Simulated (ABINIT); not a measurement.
An input for ABINIT 10.8.3 (BiTeI (P3m1)):

```
acell 3*1.0 Angstrom
rprim 
  4.339000001720 -0.000000000399 0.000000000000
  -2.169500000514 3.757684228710 0.000000000000
  0.000000000000 0.000000000000 6.854000000000
ntypat 3
znucl 83 52 53
natom 3
typat 1 2 3
xred 
  -0.000000000000 -0.000000000000 0.921045105949
  0.666666666667 0.333333333333 0.674954292903
  0.333333333333 0.666666666667 0.223300591148
pp_dirpath "pseudos"
pseudos "Bi.upf, Te.upf, I.upf"
ecut 34
ngkpt 3 3 2
nshiftk 1
shiftk 0 0 0
kptopt 1
chksymbreak 0
istwfk *1
occopt 1
irdwfk 1
optdriver 3
nband 167
ecuteps 5
inclvkb 2
awtr 1
symchi 1
indata_prefix "in"
outdata_prefix "out"
tmpdata_prefix "tmp"
```

```sh
OMP_NUM_THREADS=1 mpirun -n 8 abinit run.abi > log
```

How long will it take on 8 MPI ranks of Arm Neoverse V2, shared host, and how much memory?

It took 25 s; on shared hardware allow 13 s to 50 s. Peak host memory was 1.8 GiB.

[Paths, hosts, dates, memory and timing lines, banners, echoed tables and standing remarks are left out of the program output.]

[Logs are printed without paths, hosts, clocks, repeated set-up lines and the standing remarks that a program may print on its own settings, such as how far it seeks lower states.]

[Runs of the session that timed out or met a known fault of the program may be left out.]

[Hosts, paths, dates, database ids (printed as entryN), source tags and the programs' standing remarks are cut or masked in the printed files.]

[G0W0 gaps are taken among the corrected bands and points alone; a level outside them can change the order at an edge.]

[Where the unnamed code stands beside ABINIT at settings called matched, ABINIT's density can come from a denser mesh and the files from another edition; pairs whose starting gaps differed by over 0.03 eV were left out, so agreement reads better than it is.]
